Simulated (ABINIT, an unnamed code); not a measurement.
# Dysprosium (P6_3/mmc): electron-phonon coupling, part 5 of 6

Aim: phonons of metallic Dysprosium (P6_3/mmc) and how strongly they couple to the electrons.

ABINIT 10.8.3; DFT PBEsol, scalar-relativistic, plane waves, PseudoDojo norm-conserving, 4f in core pseudopotentials (the lanthanide files made for PBE).

So far, electron-phonon coupling constant: step 10 (coupling on the Fermi surface) 1.02. Also logarithmic mean frequency weighted by the coupling (K): step 10 101. The relaxed cell has a = 3.531, c = 5.546 Å (conventional setting).

### Step 11. Electron-phonon sums

The same sum with Gaussians of 0.14 eV shows how far λ hangs on the way of summing.

File eph.abi:

```
# electron-phonon driver
optdriver 7
eph_task 1
getwfk_filepath "nscfo_WFK"
getddb_filepath "all_DDB"
getdvdb_filepath "all_DVDB"
ddb_ngqpt 3 3 2
eph_intmeth 1
eph_fsmear 0.005
eph_fsewin 0.15
symdynmat 0
dipdip 0
dipquad 0
quadquad 0
ph_ngqpt 12 12 12
ph_nqshift 1
ph_qshift 0.0 0.0 0.0
ph_intmeth 1
ph_smear 3.0 meV
ph_ndivsm 8
ph_nqpath 8
ph_qpath 
    0.0 0.0 0.0
    0.5 0.0 0.0
    0.33333333 0.33333333 0.0
    0.0 0.0 0.0
    0.0 0.0 0.5
    0.5 0.0 0.5
    0.33333333 0.33333333 0.5
    0.0 0.0 0.5
prtphdos 0

# basis, mesh and filling
ecut 19.0
ixc -116133
ngkpt 18 18 12
nshiftk 1
shiftk 0.0 0.0 0.0
istwfk *1
occopt 7
tsmear 0.01
nband 18
nstep 100
diemac 1000000.0
prtebands 0
prtgsr 0

# cell and atoms
acell 6.673470139 6.673470139 10.47974551
rprim 
    1.0 0.0 0.0
    -0.5 0.8660254038 0.0
    0.0 0.0 1.0
ntypat 1
znucl 66
natom 2
typat 1 1
xred 
    1/3 2/3 0.25
    2/3 1/3 0.75
pp_dirpath "./pseudo"
pseudos "Dy.upf"
```

On the command line:

```bash
$ OMP_NUM_THREADS=1 mpirun -n 4 abinit eph.abi > eph.log
```

eph.abo, the main output file:

```text
[banners, grids, parts of the stress and lines that vanish by symmetry left out]
- input  file    -> eph.abi
- output file    -> eph.abo
- root for input  files -> ephi
- root for output files -> epho

 Symmetries : space group P6_3/m m c (#194); Bravais hP (primitive hexag.)
================================================================================
 Values of the parameters that define the memory need of the present run
     intxc =       0    ionmov =       0      iscf =       7    lmnmax =       7
     lnmax =       7     mgfft =      45  mpssoang =       4    mqgrid =    3001
     natom =       2  nloc_mem =       1    nspden =       1   nspinor =       1
    nsppol =       1      nsym =      24    n1xccc =    2501    ntypat =       1
    occopt =       7   xclevel =       2
-    mband =          18        mffmem =           1         mkmem =          65
       mpw =        1640          nfft =       40500          nkpt =         259
================================================================================
================================================================================

--------------------------------------------------------------------------------
------------- Echo of variables that govern the present computation ------------
--------------------------------------------------------------------------------
-
- outvars: echo of selected default values
-   iomode0 =  0 , fftalg0 =312 , wfoptalg0 =  0
-
- outvars: echo of global parameters not present in the input file
-  max_nthreads =    1
-
 -outvars: echo values of preprocessed input variables --------
            acell      6.6734701390E+00  6.6734701390E+00  1.0479745510E+01 Bohr
              amu      1.62500000E+02
        ddb_ngqpt        3    3    2
           dipdip           0
          dipquad           0
             ecut      1.90000000E+01 Hartree
       eph_fsewin      1.50000000E-01 Hartree
       eph_fsmear      5.00000000E-03 Hartree
      eph_intmeth           1
-          fftalg         312
           istwfk        1    0    0    0    0    0    0    0    0    1
                         0    0    0    0    0    0    0    0    0    0
                         0    0    0    0    0    0    0    0    0    0
                         0    0    0    0    0    0    0    0    0    0
                         0    0    0    0    0    0    0    0    0    0
                       outvar_i_n : Printing only first  50 k-points.
              ixc     -116133
              kpt      0.00000000E+00  0.00000000E+00  0.00000000E+00
                       5.55555556E-02  0.00000000E+00  0.00000000E+00
                       1.11111111E-01  0.00000000E+00  0.00000000E+00
                       1.66666667E-01  0.00000000E+00  0.00000000E+00
                       [...]
                       outvar_i_n : Printing only first  50 k-points.
         kptrlatt       18    0    0      0   18    0      0    0   12
          kptrlen      1.20122463E+02
P           mkmem          65
            natom           2
            nband          18
            ngfft          30      30      45
             nkpt         259
            nstep         100
             nsym          24
           ntypat           1
              occ      2.000000  2.000000  2.000000  2.000000  2.000000  2.000000
                       2.000000  2.000000  2.000000  2.000000  2.000000  0.000000
                       0.000000  0.000000  0.000000  0.000000  0.000000  0.000000
                       2.000000  2.000000  2.000000  2.000000  2.000000  2.000000
                       [...]
                       prtocc : prtvol=0, do not print more k-points.
           occopt           7
        optdriver           7
       ph_intmeth        1
        ph_ndivsm           8
         ph_ngqpt       12   12   12
        ph_nqpath           8
         ph_smear      1.10247967E-04 Hartree
        prtebands           0
           prtgsr           0
         prtphdos           0
         quadquad           0
            rprim      1.0000000000E+00  0.0000000000E+00  0.0000000000E+00
                      -5.0000000000E-01  8.6602540380E-01  0.0000000000E+00
                       0.0000000000E+00  0.0000000000E+00  1.0000000000E+00
          spgroup         194
        symdynmat        0
           symrel      1  0  0   0  1  0   0  0  1      -1  0  0   0 -1  0   0  0 -1
                       0  1  0   1  0  0   0  0  1       0 -1  0  -1  0  0   0  0 -1
                       1  1  0  -1  0  0   0  0  1      -1 -1  0   1  0  0   0  0 -1
                      -1  0  0   1  1  0   0  0  1       1  0  0  -1 -1  0   0  0 -1
                       [...]
            tnons      0.0000000  0.0000000  0.0000000     0.0000000  0.0000000  0.0000000
                       0.0000000  0.0000000  0.5000000     0.0000000  0.0000000  0.5000000
                       0.0000000  0.0000000  0.5000000     0.0000000  0.0000000  0.5000000
                       0.0000000  0.0000000  0.0000000     0.0000000  0.0000000  0.0000000
                       [...]
            typat      1  1
              wtk        0.00026    0.00154    0.00154    0.00154    0.00154    0.00154
                         0.00154    0.00154    0.00154    0.00077    0.00154    0.00309
                         0.00309    0.00309    0.00309    0.00309    0.00309    0.00309
                         0.00154    0.00309    0.00309    0.00309    0.00309    0.00309
                       [...]
                       outvars : Printing only first  50 k-points.
           xangst      9.1323005748E-17  2.0388826341E+00  1.3864106240E+00
                       1.7657241564E+00  1.0194413170E+00  4.1592318721E+00
            xcart      1.7257546986E-16  3.8529297812E+00  2.6199363775E+00
                       3.3367350695E+00  1.9264648906E+00  7.8598091325E+00
             xred      3.3333333333E-01  6.6666666667E-01  2.5000000000E-01
                       6.6666666667E-01  3.3333333333E-01  7.5000000000E-01
            znucl       66.00000

================================================================================

 chkinp: Checking input parameters for consistency.

================================================================================
== DATASET  1 ==================================================================
-   mpi_nproc: 4, omp_nthreads: 1 (-1 if OMP is not activated)

--- !DatasetInfo
iteration_state: {dtset: 1, }
dimensions: {natom: 2, nkpt: 259, mband: 18, nsppol: 1, nspinor: 1, nspden: 1, mpw: 1640, }
cutoff_energies: {ecut:  19.0, pawecutdg:  -1.0, }
electrons: {nelect:   2.20000000E+01, charge:   0.00000000E+00, occopt:   7.00000000E+00, tsmear:   1.00000000E-02, }
meta: {optdriver: 7, eph_task: 1, }
...

 mkfilename: getwfk from: nscfo_WFK

 mkfilename: getddb from: all_DDB

 mkfilename: getdvdb from: all_DVDB

- Reading GS states from WFK file: nscfo_WFK
- Reading DDB from file: all_DDB
- Reading DVDB from file: all_DVDB

  ==== Info on the Cryst% object ====
 Real(R)+Recip(G) space primitive vectors, cartesian coordinates (Bohr,Bohr^-1):
 R(1)=  6.6734701  0.0000000  0.0000000  G(1)=  0.1498471  0.0865143  0.0000000
 R(2)= -3.3367351  5.7793947  0.0000000  G(2)=  0.0000000  0.1730285  0.0000000
 R(3)=  0.0000000  0.0000000 10.4797455  G(3)=  0.0000000  0.0000000  0.0954222
 Unit cell volume ucvol=  4.0418930E+02 bohr^3
 Angles (23,13,12)=  9.00000000E+01  9.00000000E+01  1.20000000E+02 degrees
 Time-reversal symmetry is present
 Reduced atomic positions [iatom, xred, symbol]:
    1)    0.3333333  0.6666667  0.2500000  Dy
    2)    0.6666667  0.3333333  0.7500000  Dy

 DDB file with 6 blocks has been read.
- Cannot find dielectric tensor and Born effective charges in DDB file: all_DDB
 Values initialized with zeros.
- Cannot find quadrupole tensor in DDB file: all_DDB
 Values initialized with zeros.
       Homogeneous q point set in the B.Z.
 Grid q points  :       18
  1)   0.00000000E+00  0.00000000E+00  0.00000000E+00
  2)   3.33333333E-01  0.00000000E+00  0.00000000E+00
  3)  -3.33333333E-01  0.00000000E+00  0.00000000E+00
  4)   0.00000000E+00  3.33333333E-01  0.00000000E+00
  5)   3.33333333E-01  3.33333333E-01  0.00000000E+00
  6)  -3.33333333E-01  3.33333333E-01  0.00000000E+00
  7)   0.00000000E+00 -3.33333333E-01  0.00000000E+00
  8)   3.33333333E-01 -3.33333333E-01  0.00000000E+00
  9)  -3.33333333E-01 -3.33333333E-01  0.00000000E+00
 10)   0.00000000E+00  0.00000000E+00  5.00000000E-01
 11)   3.33333333E-01  0.00000000E+00  5.00000000E-01
 12)  -3.33333333E-01  0.00000000E+00  5.00000000E-01
 13)   0.00000000E+00  3.33333333E-01  5.00000000E-01
 14)   3.33333333E-01  3.33333333E-01  5.00000000E-01
 15)  -3.33333333E-01  3.33333333E-01  5.00000000E-01
 16)   0.00000000E+00 -3.33333333E-01  5.00000000E-01
 17)   3.33333333E-01 -3.33333333E-01  5.00000000E-01
 18)  -3.33333333E-01 -3.33333333E-01  5.00000000E-01

 The interatomic forces have been obtained

--- Pseudopotential description ------------------------------------------------
- pspini: atom type   1  psp file is ./pseudo/Dy.upf

   1.24310717E+03                                ecore*ucvol(ha*bohr**3)
--------------------------------------------------------------------------------

 Linear tetrahedron method.
 Mesh step:  10.0 (meV) with npts: 5924
 From emin: -44.2 to emax:  15.0 (eV)
 Number of k-points in the IBZ: 259
 Fermi level:   7.00764201E+00 (eV)
 Total electron DOS at Fermi level in states/eV:   3.51755154E+00
 Total number of electrons at eF:   22.0

- Writing electron DOS to file: epho_EDOS

 ==== Fermi surface info ====
 FS integration done with gaussian method and broadening:  0.1 (meV)
 Total number of k-points in the full mesh: 3888
 For spin: 1
    Number of BZ k-points close to the Fermi surface: 3888 [100.0 %]
    Maximum number of bands crossing the Fermi level: 10
    min band: 9
    Max band: 18

 q-point =    0.000000E+00    0.000000E+00    0.000000E+00
 Mode number    Frequency (Ha)  Linewidth (Ha)  Lambda(q,n)
    1        0.000000E+00    0.000000E+00    0.000000E+00
    2        0.000000E+00    0.000000E+00    0.000000E+00
    3        0.000000E+00    0.000000E+00    0.000000E+00
    4        2.837609E-04    7.385267E-06    3.050143E-01
    5        2.837609E-04    7.385279E-06    3.050148E-01
    6        4.944633E-04    9.143640E-06    1.243684E-01

 q-point =    3.333333E-01    0.000000E+00    0.000000E+00
 Mode number    Frequency (Ha)  Linewidth (Ha)  Lambda(q,n)
    1        2.239079E-04    2.509018E-06    1.664271E-01
    2        2.399586E-04    2.086434E-06    1.205011E-01
    3        3.902339E-04    6.462457E-06    1.411259E-01
    4        4.012279E-04    4.092973E-06    8.455040E-02
    5        4.311020E-04    8.040910E-06    1.438812E-01
    6        4.812634E-04    4.052112E-06    5.818014E-02

 q-point =    3.333333E-01    3.333333E-01    0.000000E+00
 Mode number    Frequency (Ha)  Linewidth (Ha)  Lambda(q,n)
    1        3.549142E-04    8.501349E-06    2.244400E-01
    2        3.549142E-04    8.501364E-06    2.244404E-01
[...]
q-point =    0.000000E+00    0.000000E+00    5.000000E-01
 Mode number    Frequency (Ha)  Linewidth (Ha)  Lambda(q,n)
[...]
q-point =    3.333333E-01    0.000000E+00    5.000000E-01
 Mode number    Frequency (Ha)  Linewidth (Ha)  Lambda(q,n)
[...]
6        4.692759E-04    5.090144E-06    7.686568E-02

 q-point =    3.333333E-01    3.333333E-01    5.000000E-01
 Mode number    Frequency (Ha)  Linewidth (Ha)  Lambda(q,n)
    1        2.027355E-04    7.915375E-06    6.404286E-01
    2        2.027355E-04    7.915367E-06    6.404279E-01
    3        4.499560E-04    5.587493E-06    9.177741E-02
    4        4.499560E-04    5.587493E-06    9.177741E-02
    5        4.749722E-04    5.876959E-06    8.663140E-02
    6        4.749722E-04    5.876953E-06    8.663130E-02

 lambda=   0.8759

== END DATASET(S) ==============================================================
================================================================================

 -outvars: echo values of variables after computation
            acell      6.6734701390E+00  6.6734701390E+00  1.0479745510E+01 Bohr
           etotal      0.0000000000E+00
            fcart      0.0000000000E+00  0.0000000000E+00  0.0000000000E+00
           strten      0.0000000000E+00  0.0000000000E+00  0.0000000000E+00
================================================================================
```

Hardware: 4 MPI ranks of Arm Neoverse V1, shared host.

Read from the output:

* electron-phonon coupling constant: 0.8759
* logarithmic mean frequency weighted by the coupling: 98.2 K

Couplings of single modes at the solved wavevectors; frequencies and widths converted from Hartree. Mode couplings:

| q (fractions) | mode | frequency (cm⁻¹) | lambda | linewidth (GHz) |
| --- | --- | --- | --- | --- |
| 0 0 0 | 4 | 62.3 | 0.305 | 48.59 |
| 0 0 0 | 5 | 62.3 | 0.305 | 48.59 |
| 0 0 0 | 6 | 108.5 | 0.1244 | 60.16 |
| 0.3333 0 0 | 1 | 49.1 | 0.1664 | 16.51 |
| 0.3333 0 0 | 2 | 52.7 | 0.1205 | 13.73 |
| 0.3333 0 0 | 3 | 85.6 | 0.1411 | 42.52 |
| 0.3333 0 0 | 4 | 88.1 | 0.0846 | 26.93 |
| 0.3333 0 0 | 5 | 94.6 | 0.1439 | 52.91 |
| 0.3333 0 0 | 6 | 105.6 | 0.0582 | 26.66 |
| 0.3333 0.3333 0 | 1 | 77.9 | 0.2244 | 55.94 |
| 0.3333 0.3333 0 | 2 | 77.9 | 0.2244 | 55.94 |
| 0.3333 0.3333 0 | 3 | 78.1 | 0.1811 | 45.39 |
| 0.3333 0.3333 0 | 4 | 78.1 | 0.1811 | 45.39 |
| 0.3333 0.3333 0 | 5 | 95 | 0.0622 | 23.03 |
| 0.3333 0.3333 0 | 6 | 105 | 0.1124 | 50.91 |
| 0 0 0.5 | 1 | 46.1 | 0.0805 | 7.01 |
| 0 0 0.5 | 2 | 46.1 | 0.0805 | 7.01 |
| 0 0 0.5 | 3 | 46.1 | 0.0805 | 7.01 |
| 0 0 0.5 | 4 | 46.1 | 0.0805 | 7.01 |
| 0 0 0.5 | 5 | 83.6 | 0.0967 | 27.75 |
| 0 0 0.5 | 6 | 83.6 | 0.0967 | 27.75 |
| 0.3333 0 0.5 | 1 | 65.4 | 0.1924 | 33.84 |
| 0.3333 0 0.5 | 2 | 65.4 | 0.1924 | 33.84 |
| 0.3333 0 0.5 | 3 | 69.3 | 0.1459 | 28.75 |
| 0.3333 0 0.5 | 4 | 69.3 | 0.1459 | 28.75 |
| 0.3333 0 0.5 | 5 | 103 | 0.0769 | 33.49 |
| 0.3333 0 0.5 | 6 | 103 | 0.0769 | 33.49 |
| 0.3333 0.3333 0.5 | 1 | 44.5 | 0.6404 | 52.08 |
| 0.3333 0.3333 0.5 | 2 | 44.5 | 0.6404 | 52.08 |
| 0.3333 0.3333 0.5 | 3 | 98.8 | 0.0918 | 36.76 |
| 0.3333 0.3333 0.5 | 4 | 98.8 | 0.0918 | 36.76 |
| 0.3333 0.3333 0.5 | 5 | 104.2 | 0.0866 | 38.67 |
| 0.3333 0.3333 0.5 | 6 | 104.2 | 0.0866 | 38.67 |

The run also writes an interpolated α²F; it is smeared by 3 meV, which distorts soft spectra, and is not used here.

λ sums to 0.88 on the q mesh, where the acoustic modes at Γ count as zero, against 1.0 by tetrahedra; the strongest single coupling, 0.64, is that of mode 1 at q = (0.3333 0.3333 0.5).

### Step 12. Coupling on the Fermi surface

The same sum with Gaussians of 0.27 eV shows how far λ hangs on the way of summing.

Changes to eph.abi since step 11:

```diff
@@ -8,3 +8,3 @@
 eph_intmeth 1
-eph_fsmear 0.005
+eph_fsmear 0.01
 eph_fsewin 0.15
```

eph.abo, the main output file:

```text
[banners, grids, parts of the stress and lines that vanish by symmetry left out]
- input  file    -> eph.abi
- output file    -> eph.abo
- root for input  files -> ephi
[...]
Symmetries : space group P6_3/m m c (#194); Bravais hP (primitive hexag.)
[...]
mpw =        1640          nfft =       40500          nkpt =         259
[...]
== DATASET  1 ==================================================================
[...]
cutoff_energies: {ecut:  19.0, pawecutdg:  -1.0, }
[...]
Total number of k-points in the full mesh: 3888
[...]
lambda=   0.6637
[...]
fcart      0.0000000000E+00  0.0000000000E+00  0.0000000000E+00
           strten      0.0000000000E+00  0.0000000000E+00  0.0000000000E+00
================================================================================

[key lines of the parts left out:]
Fermi level:   7.00764201E+00 (eV)
```

Read from the output:

- electron-phonon coupling constant: 0.6637
- logarithmic mean frequency weighted by the coupling: 98.8 K

Couplings of single modes at the solved wavevectors; frequencies and widths converted from Hartree. Mode couplings:

```csv
q (fractions),mode,frequency (cm⁻¹),lambda,linewidth (GHz)
0 0 0,4,62.3,0.1766,28.13
0 0 0,5,62.3,0.1766,28.13
0 0 0,6,108.5,0.0912,44.11
0.3333 0 0,1,49.1,0.1216,12.06
0.3333 0 0,2,52.7,0.1018,11.6
0.3333 0 0,3,85.6,0.0952,28.68
0.3333 0 0,4,88.1,0.0698,22.23
0.3333 0 0,5,94.6,0.1112,40.88
0.3333 0 0,6,105.6,0.0547,25.06
0.3333 0.3333 0,1,77.9,0.1631,40.66
0.3333 0.3333 0,2,77.9,0.1631,40.66
0.3333 0.3333 0,3,78.1,0.1353,33.9
0.3333 0.3333 0,4,78.1,0.1353,33.9
0.3333 0.3333 0,5,95,0.0556,20.58
0.3333 0.3333 0,6,105,0.0857,38.82
0 0 0.5,1,46.1,0.064,5.58
0 0 0.5,2,46.1,0.064,5.58
0 0 0.5,3,46.1,0.064,5.58
0 0 0.5,4,46.1,0.064,5.58
0 0 0.5,5,83.6,0.0631,18.11
0 0 0.5,6,83.6,0.0631,18.11
0.3333 0 0.5,1,65.4,0.1477,25.98
0.3333 0 0.5,2,65.4,0.1477,25.99
0.3333 0 0.5,3,69.3,0.1058,20.85
0.3333 0 0.5,4,69.3,0.1058,20.85
0.3333 0 0.5,5,103,0.0653,28.47
0.3333 0 0.5,6,103,0.0653,28.47
0.3333 0.3333 0.5,1,44.5,0.4793,38.98
0.3333 0.3333 0.5,2,44.5,0.4793,38.98
0.3333 0.3333 0.5,3,98.8,0.0725,29.06
0.3333 0.3333 0.5,4,98.8,0.0725,29.06
0.3333 0.3333 0.5,5,104.2,0.0709,31.65
0.3333 0.3333 0.5,6,104.2,0.0709,31.65
```

The run also writes an interpolated α²F; it is smeared by 3 meV, which distorts soft spectra, and is not used here.

λ sums to 0.66 on the q mesh, where the acoustic modes at Γ count as zero, against 1.0 by tetrahedra; the strongest single coupling, 0.48, is that of mode 1 at q = (0.3333 0.3333 0.5).

### Step 13. The ways of summing compared

On a dense enough mesh, tetrahedra and narrow Gaussians give the same coupling.

λ by way of summing:

```
Fermi-surface sums  lambda (q mesh)  ω_log (K)
        tetrahedra            1.019      101.1
 Gaussian 0.005 Ha           0.8759       98.2
  Gaussian 0.01 Ha           0.6637       98.8
```

On the q mesh λ spans 0.66 to 1.0, so the value hangs on the way of summing and is not settled.

[end of part 5 of 6]

[Host names and launcher messages were left out of these logs when they were recorded.]

[Logs are printed without paths, hosts, clocks, repeated set-up lines and the standing remarks that a program may print on its own settings, such as how far it seeks lower states.]

[Hosts, paths, dates, database ids (printed as entryN), source tags and the programs' standing remarks are cut or masked in the printed files.]
